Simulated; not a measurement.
# Si_i (6-fold void) in SiO2 (P3_221), charge +3, part 2 of 2

How does the lattice of SiO2 (P3_221) respond to Si_i (6-fold void) at charge +3, and which states lie at the filling edge? The model is a cell of 72 host atoms with 1 Si put in.

Plane-wave PAW DFT, PBEsol; relaxation and single points of a defect supercell at fixed charge in a uniform background.

So far. Step 2 (Geometry, PBEsol): Among the atoms that came to bonding distance: O43–Si73 1.73 Å (from 2.63).

### 3. Levels and charges at this geometry

Level of this step: plane-wave PAW DFT, PBEsol; single point of a charged defect supercell on the structure relaxed with PBEsol.

Defect states can disperse in a cell of this size, so the energy is taken again at a 2×2×2 shifted mesh, on the relaxed structure. This run also reports how far each state near the gap is spread, and the spin density at the nuclei.

The sampling is now a 2×2×2 shifted mesh.

qp3_M1.point/input.yaml

```yaml
crystal:
  checkpoint: "../qp3_M1.relax_smeared.run"
  host: checkpoint
total_charge: 3
basis:
  ecutwfc: 420
  xc_grid: 2
hamiltonian:
  xc: pbesol
kpoints:
  mp_grid: { grid: [2, 2, 2], shift: [0.5, 0.5, 0.5] }
magnetization:
  spin_polarized: true
  initial_magnetization: 1
  spin_locking: { lock_magnetization: hard }
scf:
  occupations: { method: fermi_dirac, width: 0.01 }
  max_iter: 80
output:
  forces: true
  eigenvalues: true
  charged_corrections:
    epsilon: [2.49, 2.49, 2.52]
    static_epsilon: [4.62, 4.62, 4.85]
    defect_position: [0.462931, 0.173328, 0.405135]
  eigenstates: { localisation: true }
  populations: true
  efg: {}
checkpoint:
  read: "../qp3_M1.relax_smeared.run"
  write: "../qp3_M1.point.run"
  compress: false
  write_wavefunctions: false
  write_every: 100000
```

On the command line:

```
$ dft run input.yaml --threads 8 --pin off --max-ram 22609MiB --backend cpu --events-out ev --progress --plain --runs-dir out
```

Numbers of over 12 decimals in the logs are rounded to 6 here.

What it wrote:

```text
[...]
crystal.checkpoint: the structure is that of <dir>, a `relax` run, at its step 19: its result, under pbesol at a charge of 3 e; 73 atoms read, 0 with a starting moment; crystal.structure_sha256 for this input is
[...]
Crystal: 73 atoms, lattice volume = 922.944 Å³
Basis set: ecut = 420 eV, 18049 PW (Γ), exchange–correlation on 144×144×150 points (8 copies of the dense FFT grid, shifted against one another)
Bands: 266, of which v1, the nominal top of the filled ones, is band 193 counted from 1 (192 counted from 0)
Symmetry: 1 space group operations
[...]
k-points: 4 of 8 (time reversal used)
[...]
Starting moments: Σ|m| = 1 μB on 73 of 73 sites; this step starts from the density that it was given
[...]
SCF iter   5: F=-42551.513981 eV  HF=-42551.513981 eV  |F-HF|=1.01e-8  |Δ(HF+E_count)|=   4.70e-8  Δρ=9.54e-7 (↑8.91e-7 ↓9.54e-7)  dr2=2.44e-8  dr2_m=4.03e-10  M=1.000 μB ∫|m|=1.044 μB  ethr=2.60e-11  ⟨swp⟩=7.9  Hψ=8268  notcnv=0
SCF 1 converged in 5 iterations: F = -42551.513981 eV  dr2 = 2.44e-8
[...]
SCF converged after 5 iterations
Magnetization: 1.0000 μB (193.0000 up, 192.0000 down)
Absolute magnetization: 1.0452 μB (∫|ρ↑−ρ↓|, with the PAW one-centre terms)
[...]
Per-site moments (μB) at R_I (Å): [(3.1618591778920275e-5, 0.665490), (5.109754059654462e-5, 0.663914), (-0.000255429, 0.642057), [... 70 left out ...]
Free energy (F): -42551.513981 eV
[...]
Internal energy: -42551.513981 eV  (E = F + TS)
E sigma→0 (E₀):  -42551.513981 eV
Fermi energy:    4.728314 (↑ 6.067081, ↓ 4.002498) eV
[...]
--- Forces (eV/Å), atoms counted from 1 ---
  atom   1  Si    -0.00136929     0.00093665     0.00123021
  atom   2  Si    -0.00031991     0.00104325    -0.00116322
  atom   3  Si    -0.01376413    -0.00648046    -0.00538861
  [... 3 atoms left out ...]
  atom   7  O      0.00015507    -0.00205128    -0.00061084
  [... 1 atom left out ...]
  atom   9  O      0.00981331    -0.00304921    -0.00908790
  [... 7 atoms left out ...]
  atom  17  O      0.00357414    -0.00001351     0.00103963
  [... 5 atoms left out ...]
  atom  23  O      0.00136635     0.00634624     0.00433301
  [... 13 atoms left out ...]
  atom  37  Si    -0.00165165     0.00290901     0.00017177
  [... 2 atoms left out ...]
  atom  40  O     -0.00987600     0.00457344     0.01244275
  [... 2 atoms left out ...]
  atom  43  O      0.00202053     0.00354153     0.00888269
  [... 7 atoms left out ...]
  atom  51  O      0.00320445    -0.00372483    -0.00802719
  [... 21 atoms left out ...]
  atom  73  Si     0.00057400     0.00400087     0.00001383
  max |Σ_I F_I| component: 7.37e-5 eV/Å
--- PAW observables at the nuclei: V_zz in 10²¹ V/m², potentials from the cell's mean, atoms counted from 1 ---
  [... 4 lines on atoms farther from the defect left out ...]
  atom   3  Si V_zz =    -6.599399   η = 0.7872   by run symmetry: allowed
            electrostatic potential = -1353.382555 V   contact ρ = 12752.575485 e/Å³   contact ρ_s (e/Å³): all electrons -0.029997, valence -0.029909
  [... 6 lines on atoms farther from the defect left out ...]
  atom   7  O  V_zz =    +9.498001   η = 0.1509   by run symmetry: allowed
[...]
atom   9  O  V_zz =    -8.992056   η = 0.2334   by run symmetry: allowed
[...]
atom  17  O  V_zz =    +8.336340   η = 0.3883   by run symmetry: allowed
[...]
atom  23  O  V_zz =   -10.674282   η = 0.2160   by run symmetry: allowed
[...]
atom  37  Si V_zz =    +6.181177   η = 0.6289   by run symmetry: allowed
[...]
atom  40  O  V_zz =    -8.122260   η = 0.6811   by run symmetry: allowed
[...]
atom  43  O  V_zz =   -10.409658   η = 0.2147   by run symmetry: allowed
[...]
atom  51  O  V_zz =    +8.901637   η = 0.2002   by run symmetry: allowed
[...]
atom  73  Si V_zz =    +3.451731   η = 0.1267   by run symmetry: allowed
[...]
F Makov-Payne    = n/a  (the rows are of the electrons' constant alone; dft place-levels tells what screens the charge)
[...]
--- Band table (eV; the first three rows and the last of 8) ---
[...]
[... further k-points left out ...]
--- Löwdin populations: 73 sites ---
  site symbol       q [e]    m [muB]
     0     Si      2.2118     0.0001
     1     Si      2.2108     0.0004
     2     Si      2.2235     0.0025
  [... 3 atoms left out ...]
     6      O      6.7333     0.0024
  [... 1 atom left out ...]
     8      O      6.6676     0.0310
  [... 7 atoms left out ...]
    16      O      6.7367     0.0655
  [... 5 atoms left out ...]
    22      O      6.6797     0.0591
  [... 13 atoms left out ...]
    36     Si      2.2186     0.0024
  [... 2 atoms left out ...]
    39      O      6.7120     0.0560
  [... 2 atoms left out ...]
    42      O      6.6662     0.0494
  [... 7 atoms left out ...]
    50      O      6.7296     0.0431
  [... 21 atoms left out ...]
    72     Si      2.6771     0.6240
  spilling = 0.013601 (of n_electrons = 385.000000)
```

Run time: 1.7 min. Hardware: 8 threads of Arm Neoverse V2, shared host; peak memory 8 GiB.

Under PBEsol at a 2×2×2 shifted mesh the largest force component on this structure is 0.02 eV/Å.

States next to the filling edge at the first k-point, on the run's own zero (eigenstates.tsv). The participation number counts the atoms that a state is spread over, of 73; bands count from 0.

```
spin  band  energy (eV)  occupation  participation  largest share on  share
down   186        2.492        1.00           26.8               O72   0.08
down   187        2.539        1.00           24.6               O44   0.10
down   188        2.585        1.00           22.9               O31   0.10
down   189        2.633        1.00           21.7               O67   0.10
down   190        2.663        1.00           23.6               O68   0.08
down   191        2.705        1.00           18.3               O34   0.11
down   192        5.308        0.00            4.3              Si73   0.45
down   193        8.249        0.00           10.5              Si73   0.23
down   194        8.716        0.00           22.0              Si73   0.14
down   195        9.001        0.00           15.9              Si73   0.18
down   196        9.377        0.00           41.8              Si73   0.09
  up   187        2.537        1.00           24.5               O44   0.10
  up   188        2.584        1.00           22.8               O31   0.10
  up   189        2.632        1.00           21.6               O67   0.10
  up   190        2.662        1.00           23.4               O68   0.08
  up   191        2.705        1.00           18.2               O34   0.11
  up   192        4.161        1.00            4.4              Si73   0.44
  up   193        8.076        0.00            9.4              Si73   0.26
  up   194        8.425        0.00           13.3              Si73   0.22
  up   195        8.671        0.00            8.6              Si73   0.30
  up   196        9.252        0.00           38.0              Si73   0.10
  up   197        9.496        0.00           24.6               Si3   0.11
```

Under PBEsol at the first k-point of a 2×2×2 shifted mesh, the highest filled state is spin up, spread over 4 of 73 atoms, and the lowest empty one, 1.15 eV above it, is spin down, spread over 4 of 73 atoms.

Valence electrons by atom (Löwdin), nearest atoms first, with the excess over far atoms of the same element, which can also hold differences between inequivalent host sites (the log counts sites from 0):

```csv
atom,distance from the centre (Å),electrons,excess
Si73,0.73,2.677,0.463
O9,1.86,6.668,-0.091
O40,1.95,6.712,-0.047
O23,2.04,6.680,-0.079
O17,2.06,6.737,-0.022
Si3,2.33,2.223,0.009
O43,2.38,6.666,-0.092
O7,2.43,6.733,-0.025
```

The largest moments in the atoms' spheres: Si73 0.16, O17 0.06, O23 0.06, O40 0.05, O43 0.05, O51 0.04 μB.

Contact couplings A = (2/3) μ0 ge μB gN μN ρs / (2S h), for each element's most abundant magnetic isotope:

```csv
atom,isotope,distance from the centre (Å),contact spin density (e/Å³),A (MHz)
Si73,29Si,0.73,17.5,-2300.6
O23,17O,2.04,1.03,-93.0
O43,17O,2.38,1.02,-91.4
O40,17O,1.95,0.748,-67.2
O17,17O,2.06,0.556,-50.0
O9,17O,1.86,0.254,-22.8
Si39,29Si,3.91,0.167,-22.0
O51,17O,2.74,0.195,-17.5
Si29,29Si,3.69,0.0764,-10.1
Si47,29Si,3.00,-0.0389,5.1
```

### 4. What came out

| Quantity | Value |
| --- | --- |
| charge | +3 |
| total moment | 1.00 μB, locked in the input |
| energy gained in the first finished relaxation of this state as set up | 6.27 eV, from the start as set up |
| largest displacement from the places given at the start | 0.74 Å |
| neighbours of Si73 | O 1.73, O 1.81, O 1.86, O 2.17, Si 2.52, O 2.65, O 2.65 Å |
| highest filled state at the first k-point | spin up, spread over 4 of 73 atoms |
| lowest empty state at the first k-point | 1.15 eV above it, spin down, spread over 4 of 73 atoms |
| largest contact hyperfine coupling | -2301 MHz (29Si, Si73) |

In words: At charge +3 the cell relaxes by 6.27 eV from its start (a figure that depends in part on that start) in its first finished relaxation; after the last one (PBEsol) atoms stand up to 0.74 Å from the places given at the start; at the first k-point the highest filled state is spread over 4 of 73 atoms and the lowest empty one lies 1.15 eV above it. The energy fell by 6.270 eV from the randomly displaced start; against the sites as typed, Si73 ends farthest off, by 0.74 Å, once the mean shift is taken out. Si73 ends 0.73 Å from where it was put, so the defect's name tells the start alone. Atoms in the farther half of the cell moved by 0.11 Å (median): the host may distort by itself, the coarse k-points may move its atoms, or the cell is too small for the defect's strain, so these moves and energies may not be those of an isolated defect. Fixed occupations did not converge here, and a width of 0.01 eV did. Keep in mind: PBEsol makes the gap too small and tends to spread out bound carriers.

[Logs are printed without paths, hosts, clocks, repeated set-up lines and the standing remarks that a program may print on its own settings, such as how far it seeks lower states.]

[Hosts, paths, dates, database ids (printed as entryN), source tags and the programs' standing remarks are cut or masked in the printed files.]

[A defect's name tells the site on which it was built; relaxed atoms can leave that site.]

[For some hosts the program warned that the k-mesh of the response run may be too coarse for force constants and the static dielectric constant; such warnings are not shown here.]
